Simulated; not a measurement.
# Formation energy and levels of the interstitial O_i (void) in GaN (P6_3mc)

Wanted: the transition levels of a interstitial in GaN (P6_3mc), from a cell of 72 host atoms with 1 O put in.

Program: an electronic-structure code. Level of theory: place-levels on r2SCAN runs: charge-transition levels and formation energies with image-charge correction and potential alignment at the atomic sites; PAW set soft_1. Results are calculated unless marked as measured.

The experiments to compare with:

“Momentum selectivity and anisotropy effects in the nitrogen K-edge resonant inelastic X-ray scattering from GaN” (2004, arxiv:cond-mat/0412304) quotes from earlier work for GaN, wurtzite (quoted literature value, sample not specified): band gap (experimental optical band gap (direct, Gamma)) 3.4 eV [Rounded literature optical gap quoted in passing for comparison with the calculation …].

### Step 1. Starting point

The cell holds 73 atoms: 36 Ga, 36 N and 1 O. Its edges and angles: a = 9.550 Å, b = 9.550 Å, c = 10.368 Å, α = 90.0°, β = 90.0°, γ = 120.0°. It derives from GaN (space group P6_3mc). Nearest the centre at fractional (0.667, 0.667, 0.094): O73 at 0.00 Å, N68 at 2.08 Å, Ga70 at 2.08 Å, N60 at 2.08 Å, Ga62 at 2.08 Å, N36 at 2.08 Å, Ga38 at 2.08 Å, N71 at 2.45 Å.

As a file:

```xyz
73
Lattice="9.5498 0.0000 0.0000 -4.7749 8.2704 0.0000 0.0000 0.0000 10.3677" Properties=species:S:1:pos:R:3 pbc="T T T"
Ga    1.5916    0.9189    2.5873
Ga    0.0000    1.8379    5.1792
N     1.5916    0.9189    4.5405
N     0.0000    1.8379    1.9486
Ga    1.5916    0.9189    7.7711
Ga    0.0000    1.8379   10.3630
N     1.5916    0.9189    9.7243
N     0.0000    1.8379    7.1324
Ga    0.0000    3.6757    2.5873
Ga   -1.5916    4.5947    5.1792
N     0.0000    3.6757    4.5405
N    -1.5916    4.5947    1.9486
Ga    0.0000    3.6757    7.7711
Ga   -1.5916    4.5947   10.3630
N     0.0000    3.6757    9.7243
N    -1.5916    4.5947    7.1324
Ga   -1.5916    6.4325    2.5873
Ga   -3.1833    7.3515    5.1792
N    -1.5916    6.4325    4.5405
N    -3.1833    7.3515    1.9486
Ga   -1.5916    6.4325    7.7711
Ga   -3.1833    7.3515   10.3630
N    -1.5916    6.4325    9.7243
N    -3.1833    7.3515    7.1324
Ga    4.7749    0.9189    2.5873
Ga    3.1833    1.8379    5.1792
N     4.7749    0.9189    4.5405
N     3.1833    1.8379    1.9486
Ga    4.7749    0.9189    7.7711
Ga    3.1833    1.8379   10.3630
N     4.7749    0.9189    9.7243
N     3.1833    1.8379    7.1324
Ga    3.1833    3.6757    2.5873
Ga    1.5916    4.5947    5.1792
N     3.1833    3.6757    4.5405
N     1.5916    4.5947    1.9486
Ga    3.1833    3.6757    7.7711
Ga    1.5916    4.5947   10.3630
N     3.1833    3.6757    9.7243
N     1.5916    4.5947    7.1324
Ga    1.5916    6.4325    2.5873
Ga    0.0000    7.3515    5.1792
N     1.5916    6.4325    4.5405
N     0.0000    7.3515    1.9486
Ga    1.5916    6.4325    7.7711
Ga    0.0000    7.3515   10.3630
N     1.5916    6.4325    9.7243
N     0.0000    7.3515    7.1324
Ga    7.9582    0.9189    2.5873
Ga    6.3665    1.8379    5.1792
N     7.9582    0.9189    4.5405
N     6.3665    1.8379    1.9486
Ga    7.9582    0.9189    7.7711
Ga    6.3665    1.8379   10.3630
N     7.9582    0.9189    9.7243
N     6.3665    1.8379    7.1324
Ga    6.3665    3.6757    2.5873
Ga    4.7749    4.5947    5.1792
N     6.3665    3.6757    4.5405
N     4.7749    4.5947    1.9486
Ga    6.3665    3.6757    7.7711
Ga    4.7749    4.5947   10.3630
N     6.3665    3.6757    9.7243
N     4.7749    4.5947    7.1324
Ga    4.7749    6.4325    2.5873
Ga    3.1833    7.3515    5.1792
N     4.7749    6.4325    4.5405
N     3.1833    7.3515    1.9486
Ga    4.7749    6.4325    7.7711
Ga    3.1833    7.3515   10.3630
N     4.7749    6.4325    9.7243
N     3.1833    7.3515    7.1324
O     3.1833    5.5136    0.9720
```

The host's dielectric constants go in as inputs: (5.83, 5.83, 6.02) for the electrons alone, (10.10, 10.10, 11.19) with the ions, computed on the host (DFPT, PBEsol, on the r2SCAN cell), and a cell off the functional's own equilibrium shifts the ionic part.

The cell's shortest repeat is 9.5 Å.

### Step 2. The runs of each charge state

Levels follow from differences of total energies between charge states, each relaxed by itself.

Random displacements of about 0.05 Å break the site symmetry at the start, so that the relaxation can reach a distorted minimum if there is one. Forces are taken at one point at (¼, ¼, ¼). The cell holds 2 electrons more than the neutral one, with a uniform background that keeps it neutral on the whole.

The sampling was tested on the host first: at the k-points planned (1x1x1 shifted 0.25 0.25 0.25) its energy lies -0.023 eV an atom from the dense-mesh value, a large miss, so this sampling is coarse for the host.

One of the inputs; charge, spin and start change from state to state.

qm2.relax/input.yaml reads:

```yaml
crystal:
  lattice:
    - [9.54981763, 0.0, 0.0]
    - [-4.77490882, 8.27038467, 0.0]
    - [0.0, 0.0, 10.36766323]
  atoms:
    - { symbol: Ga, position: [0.22222222, 0.11111111, 0.24955312] }
    - { symbol: Ga, position: [0.11111111, 0.22222222, 0.49955312] }
    - { symbol: "N", position: [0.22222222, 0.11111111, 0.43794688] }
    - { symbol: "N", position: [0.11111111, 0.22222222, 0.18794688] }
    - { symbol: Ga, position: [0.22222222, 0.11111111, 0.74955312] }
    - { symbol: Ga, position: [0.11111111, 0.22222222, 0.99955312] }
    - { symbol: "N", position: [0.22222222, 0.11111111, 0.93794688] }
    - { symbol: "N", position: [0.11111111, 0.22222222, 0.68794688] }
    - { symbol: Ga, position: [0.22222222, 0.44444444, 0.24955312] }
    - { symbol: Ga, position: [0.11111111, 0.55555556, 0.49955312] }
    - { symbol: "N", position: [0.22222222, 0.44444444, 0.43794688] }
    - { symbol: "N", position: [0.11111111, 0.55555556, 0.18794688] }
    - { symbol: Ga, position: [0.22222222, 0.44444444, 0.74955312] }
    - { symbol: Ga, position: [0.11111111, 0.55555556, 0.99955312] }
    - { symbol: "N", position: [0.22222222, 0.44444444, 0.93794688] }
    - { symbol: "N", position: [0.11111111, 0.55555556, 0.68794688] }
    - { symbol: Ga, position: [0.22222222, 0.77777778, 0.24955312] }
    - { symbol: Ga, position: [0.11111111, 0.88888889, 0.49955312] }
    - { symbol: "N", position: [0.22222222, 0.77777778, 0.43794688] }
    - { symbol: "N", position: [0.11111111, 0.88888889, 0.18794688] }
    - { symbol: Ga, position: [0.22222222, 0.77777778, 0.74955312] }
    - { symbol: Ga, position: [0.11111111, 0.88888889, 0.99955312] }
    - { symbol: "N", position: [0.22222222, 0.77777778, 0.93794688] }
    - { symbol: "N", position: [0.11111111, 0.88888889, 0.68794688] }
    - { symbol: Ga, position: [0.55555556, 0.11111111, 0.24955312] }
    - { symbol: Ga, position: [0.44444444, 0.22222222, 0.49955312] }
    - { symbol: "N", position: [0.55555556, 0.11111111, 0.43794688] }
    - { symbol: "N", position: [0.44444444, 0.22222222, 0.18794688] }
    - { symbol: Ga, position: [0.55555556, 0.11111111, 0.74955312] }
    - { symbol: Ga, position: [0.44444444, 0.22222222, 0.99955312] }
    - { symbol: "N", position: [0.55555556, 0.11111111, 0.93794688] }
    - { symbol: "N", position: [0.44444444, 0.22222222, 0.68794688] }
    - { symbol: Ga, position: [0.55555556, 0.44444444, 0.24955312] }
    - { symbol: Ga, position: [0.44444444, 0.55555556, 0.49955312] }
    - { symbol: "N", position: [0.55555556, 0.44444444, 0.43794688] }
    - { symbol: "N", position: [0.44444444, 0.55555556, 0.18794688] }
    - { symbol: Ga, position: [0.55555556, 0.44444444, 0.74955312] }
    - { symbol: Ga, position: [0.44444444, 0.55555556, 0.99955312] }
    - { symbol: "N", position: [0.55555556, 0.44444444, 0.93794688] }
    - { symbol: "N", position: [0.44444444, 0.55555556, 0.68794688] }
    - { symbol: Ga, position: [0.55555556, 0.77777778, 0.24955312] }
    - { symbol: Ga, position: [0.44444444, 0.88888889, 0.49955312] }
    - { symbol: "N", position: [0.55555556, 0.77777778, 0.43794688] }
    - { symbol: "N", position: [0.44444444, 0.88888889, 0.18794688] }
    - { symbol: Ga, position: [0.55555556, 0.77777778, 0.74955312] }
    - { symbol: Ga, position: [0.44444444, 0.88888889, 0.99955312] }
    - { symbol: "N", position: [0.55555556, 0.77777778, 0.93794688] }
    - { symbol: "N", position: [0.44444444, 0.88888889, 0.68794688] }
    - { symbol: Ga, position: [0.88888889, 0.11111111, 0.24955312] }
    - { symbol: Ga, position: [0.77777778, 0.22222222, 0.49955312] }
    - { symbol: "N", position: [0.88888889, 0.11111111, 0.43794688] }
    - { symbol: "N", position: [0.77777778, 0.22222222, 0.18794688] }
    - { symbol: Ga, position: [0.88888889, 0.11111111, 0.74955312] }
    - { symbol: Ga, position: [0.77777778, 0.22222222, 0.99955312] }
    - { symbol: "N", position: [0.88888889, 0.11111111, 0.93794688] }
    - { symbol: "N", position: [0.77777778, 0.22222222, 0.68794688] }
    - { symbol: Ga, position: [0.88888889, 0.44444444, 0.24955312] }
    - { symbol: Ga, position: [0.77777778, 0.55555556, 0.49955312] }
    - { symbol: "N", position: [0.88888889, 0.44444444, 0.43794688] }
    - { symbol: "N", position: [0.77777778, 0.55555556, 0.18794688] }
    - { symbol: Ga, position: [0.88888889, 0.44444444, 0.74955312] }
    - { symbol: Ga, position: [0.77777778, 0.55555556, 0.99955312] }
    - { symbol: "N", position: [0.88888889, 0.44444444, 0.93794688] }
    - { symbol: "N", position: [0.77777778, 0.55555556, 0.68794688] }
    - { symbol: Ga, position: [0.88888889, 0.77777778, 0.24955312] }
    - { symbol: Ga, position: [0.77777778, 0.88888889, 0.49955312] }
    - { symbol: "N", position: [0.88888889, 0.77777778, 0.43794688] }
    - { symbol: "N", position: [0.77777778, 0.88888889, 0.18794688] }
    - { symbol: Ga, position: [0.88888889, 0.77777778, 0.74955312] }
    - { symbol: Ga, position: [0.77777778, 0.88888889, 0.99955312] }
    - { symbol: "N", position: [0.88888889, 0.77777778, 0.93794688] }
    - { symbol: "N", position: [0.77777778, 0.88888889, 0.68794688] }
    - { symbol: O, position: [0.666667, 0.666667, 0.09375] }
  host:
    repeats: [3, 3, 2]
    atoms:
      - { symbol: Ga, position: [0.66666667, 0.33333333, 0.49910624] }
      - { symbol: Ga, position: [0.33333333, 0.66666667, 0.99910624] }
      - { symbol: "N", position: [0.66666667, 0.33333333, 0.87589376] }
      - { symbol: "N", position: [0.33333333, 0.66666667, 0.37589376] }
total_charge: -2
basis:
  ecutwfc: 500
  xc_grid: 2
hamiltonian:
  xc: r2scan
  pseudopotentials: { kind: paw, paw: { folder: soft_1 } }
kpoints:
  mp_grid: { grid: [1, 1, 1], shift: [0.25, 0.25, 0.25] }
scf:
  occupations: { method: fixed }
  max_iter: 100
output:
  forces: true
  charged_corrections:
    epsilon: [5.83, 5.83, 6.02]
    static_epsilon: [10.1, 10.1, 11.19]
    defect_position: [0.666667, 0.666667, 0.09375]
relax:
  f_tol: 0.02
  max_steps: 80
  random_displacement: { amplitude: 0.05, seed: 8390 }
checkpoint:
  write: "../qm2.relax.run"
  compress: false
  write_wavefunctions: true
  write_every: 100000
```

Started as:

```
$ dft run input.yaml --threads 4 --pin off --max-ram 15073MiB --backend cpu --events-out ev --progress --plain --runs-dir out
```

The relaxed structure is kept and the sampling changed to a 2×2×2 shifted mesh.

The run of this state that the levels use, under r2SCAN:

qm2.point/input.yaml reads:

```yaml
crystal:
  checkpoint: "../qm2.relax.run"
  host: checkpoint
total_charge: -2
basis:
  ecutwfc: 500
  xc_grid: 2
hamiltonian:
  xc: r2scan
  pseudopotentials: { kind: paw, paw: { folder: soft_1 } }
kpoints:
  mp_grid: { grid: [2, 2, 2], shift: [0.5, 0.5, 0.5] }
scf:
  occupations: { method: fermi_dirac, width: 0.01 }
  max_iter: 100
output:
  forces: true
  eigenvalues: true
  charged_corrections:
    epsilon: [5.83, 5.83, 6.02]
    static_epsilon: [10.1, 10.1, 11.19]
    defect_position: [0.666667, 0.666667, 0.09375]
  eigenstates: { localisation: true }
  populations: true
  band_densities: [{ bands: [v1, v1] }, { bands: [c1, c1] }]
  write_density: true
  write_potential: true
  volumetric_format: npy
checkpoint:
  read: "../qm2.relax.run"
  write: "../qm2.point.run"
  compress: false
  write_wavefunctions: false
  write_every: 100000
```

Relaxations under r2SCAN at one point at (¼, ¼, ¼); times on 4 threads of Arm Neoverse V1, shared host:

```tsv
charge	moment (μB)	occupations	outcome	steps	largest displacement against the far atoms (Å)	time
−2	0	fixed	converged	9	0.21	5.6 min
−1	1	fixed	converged	14	0.29	20 min
0	0	fixed	converged	15	1.64	8.7 min
```

Single points under r2SCAN at a 2×2×2 shifted mesh; times on 4 threads of Arm Neoverse V1, shared host:

```tsv
charge	moment (μB)	occupations	outcome	time
−2	0	fermi-dirac	converged	3.6 min
−1	1	fermi-dirac	converged	9 min
0	0	fermi-dirac	converged	3.7 min
```

Distances (Å) from O73 to the nearest atoms after relaxation with r2SCAN:

```tsv
charge	moment (μB)	1.	2.	3.	4.	5.	6.
−2	0	Ga 1.88	Ga 1.88	Ga 1.88	N 2.36	N 2.37	N 2.37
−1	1	Ga 1.91	Ga 1.91	Ga 1.94	N 2.32	N 2.33	N 2.37
0	0	N 1.45	Ga 1.81	Ga 1.95	N 2.43	Ga 2.74	Ga 2.74
```

### Step 3. place-levels, r2SCAN

A charged cell interacts with its images and the background, and its potential has another zero than the host's. place-levels removes the first by a point-charge model, screened by the static dielectric constant since the ions have relaxed around the charge, and the second by comparing potentials at atoms far from the defect.

The host is a run of the defect-free crystal in the same cutoffs, grids and k-points, so that basis and sampling errors cancel in part in the differences. The host is run in a cell of 4 atoms on a matching mesh. Its band edges are searched through the zone by a band path, so the gap is smaller than, or equal to, that on the mesh. Chemical potentials are energies per atom of O (O2 molecule), run with the same functional and cutoff.

levels.point.yaml reads:

```yaml
host:
  run: host.point.run
states: [qm2.point.run, qm1_M1.point.run, q0.point.run]
geometry_from:
  qm2.point.run: qm2.relax.run
  qm1_M1.point.run: qm1_M1.relax.run
  q0.point.run: q0.relax.run
  host.point.run: host.relax.run
chemical_potentials:
  O:
    energy: -565.989614
    dataset: <sha256 of the dataset>
epsilon: [5.83, 5.83, 6.02]
static_epsilon: [10.1, 10.1, 11.19]
vertical:
  - { from: qm2.point.run, to: qm2.point_neutral.run }
  - { from: qm1_M1.point.run, to: qm1_M1.point_neutral.run }
```

Started as:

```
$ dft place-levels levels.point.yaml -- --threads 4 --pin off --max-ram 15073MiB
```

Numbers of over 12 decimals in the logs are rounded to 6 here.

Output:

```text
[... repeated set-up lines and file paths are left out, and long positions are rounded to six places ...]
(0/-1) 2.987 eV above the valence edge, in the conduction band; not on the lower envelope
(-1/-2) 1.424 eV above the valence edge, 0.928 eV under the conduction edge; not on the lower envelope
(0/-2) 2.205 eV above the valence edge, 0.147 eV under the conduction edge: charges between them are lowest nowhere
formation energy of charge 0: +1.865 eV with the Fermi level at the valence edge
formation energy of charge -1: +4.851 eV with the Fermi level at the valence edge
formation energy of charge -2: +6.275 eV with the Fermi level at the valence edge
vertical -2 to 0: no energy, since no alignment is typed
  the change from vertical[0].from (qm2.point.run) to vertical[0].to (qm2.point_neutral.run): by its potential at epsilon [5.83, 5.83, 6.02] it stands at 0.688 0.645 0.031, with an rms radius of about 3.6 Å (2.0 2.0 2.1 Å across the planes of the cell's [...]
vertical -1 to 0: no energy, since no alignment is typed
  the change from vertical[1].from (qm1_M1.point.run) to vertical[1].to (qm1_M1.point_neutral.run): by its spins about the atoms it stands at 0.716 0.684 0.042, with an rms radius of about 2.5 Å (1.7 1.2 1.4 Å across the planes of the cell's vectors); [...]
  edges by r2scan, gap 2.352 eV; the host is sampled to repeats of 19.10 Å
  the defect's cells are sampled to repeats of 19.10 Å, like sampling
  charge 0: +0.000 eV for its dipole among its images, +0.013 omitted
  charge -1: -150901.7432 eV with its correction of +0.108 eV, at epsilon [10.1, 10.1, 11.19], aligned at sites: +0.1015 eV, mean over 36 atomic sites at or beyond 4.77 Å from the defect at [0.6667, 0.6667, 0.0938], with +0.001337 for the charge's moments and [...]
  charge -2: -150890.8499 eV with its correction of +0.613 eV, at epsilon [10.1, 10.1, 11.19], aligned at sites: +0.1133 eV, mean over 36 atomic sites at or beyond 4.77 Å from the defect at [0.6667, 0.6667, 0.0938], with -0.000000 for the charge's moments and [...]
  of states[2] (q0.point.run): its displacements don't fall off away from the defect: farther atoms stand 0.019 Å off the host's places. [...]
  of states[1] (qm1_M1.point.run): it parts from the run at its places by a charge that spreads by about 1.7 Å along one vector (1.4 Å or more is wide), by the spins about the atoms, where the cell does not tell a trapped carrier from a band state. [...]
  of states[0] (qm2.point.run): it parts from the run at its places by a charge that spreads by about 2 Å along one vector (1.4 Å or more is wide), by its potential at epsilon [5.83, 5.83, 6.02], taken for that of held ions (one typed too small widens it), [...]
  of vertical[0].from (qm2.point.run): its displacements don't fall off away from the defect: farther atoms stand 0.039 Å off the host's places. [...]
  vertical[0].to (qm2.point_neutral.run): levels filled in part (TS 0.019 eV): its energy is of no whole electron's
  of vertical[0].to (qm2.point_neutral.run): its displacements don't fall off away from the defect: farther atoms stand 0.039 Å off the host's places. [...]
  of vertical[1].from (qm1_M1.point.run): its displacements don't fall off away from the defect: farther atoms stand 0.028 Å off the host's places. [...]
  vertical[1].to (qm1_M1.point_neutral.run): levels filled in part (TS 0.006 eV): its energy is of no whole electron's
  of vertical[1].to (qm1_M1.point_neutral.run): its displacements don't fall off away from the defect: farther atoms stand 0.028 Å off the host's places. [...]
```

Wall time 0.41 s (4 threads of Arm Neoverse V1, shared host).

[end of part 1 of 2]

[Logs are printed without paths, hosts, clocks, repeated set-up lines and the standing remarks that a program may print on its own settings, such as how far it seeks lower states.]

[Hosts, paths, dates, database ids (printed as entryN), source tags and the programs' standing remarks are cut or masked in the printed files.]

[Where a table of states has a column of steps, it counts the stored structures, which are thinned; the runs took as many ionic steps or more.]

[A defect's name tells the site on which it was built; relaxed atoms can leave that site.]

[For some hosts the program warned that the k-mesh of the response run may be too coarse for force constants and the static dielectric constant; such warnings are not shown here.]
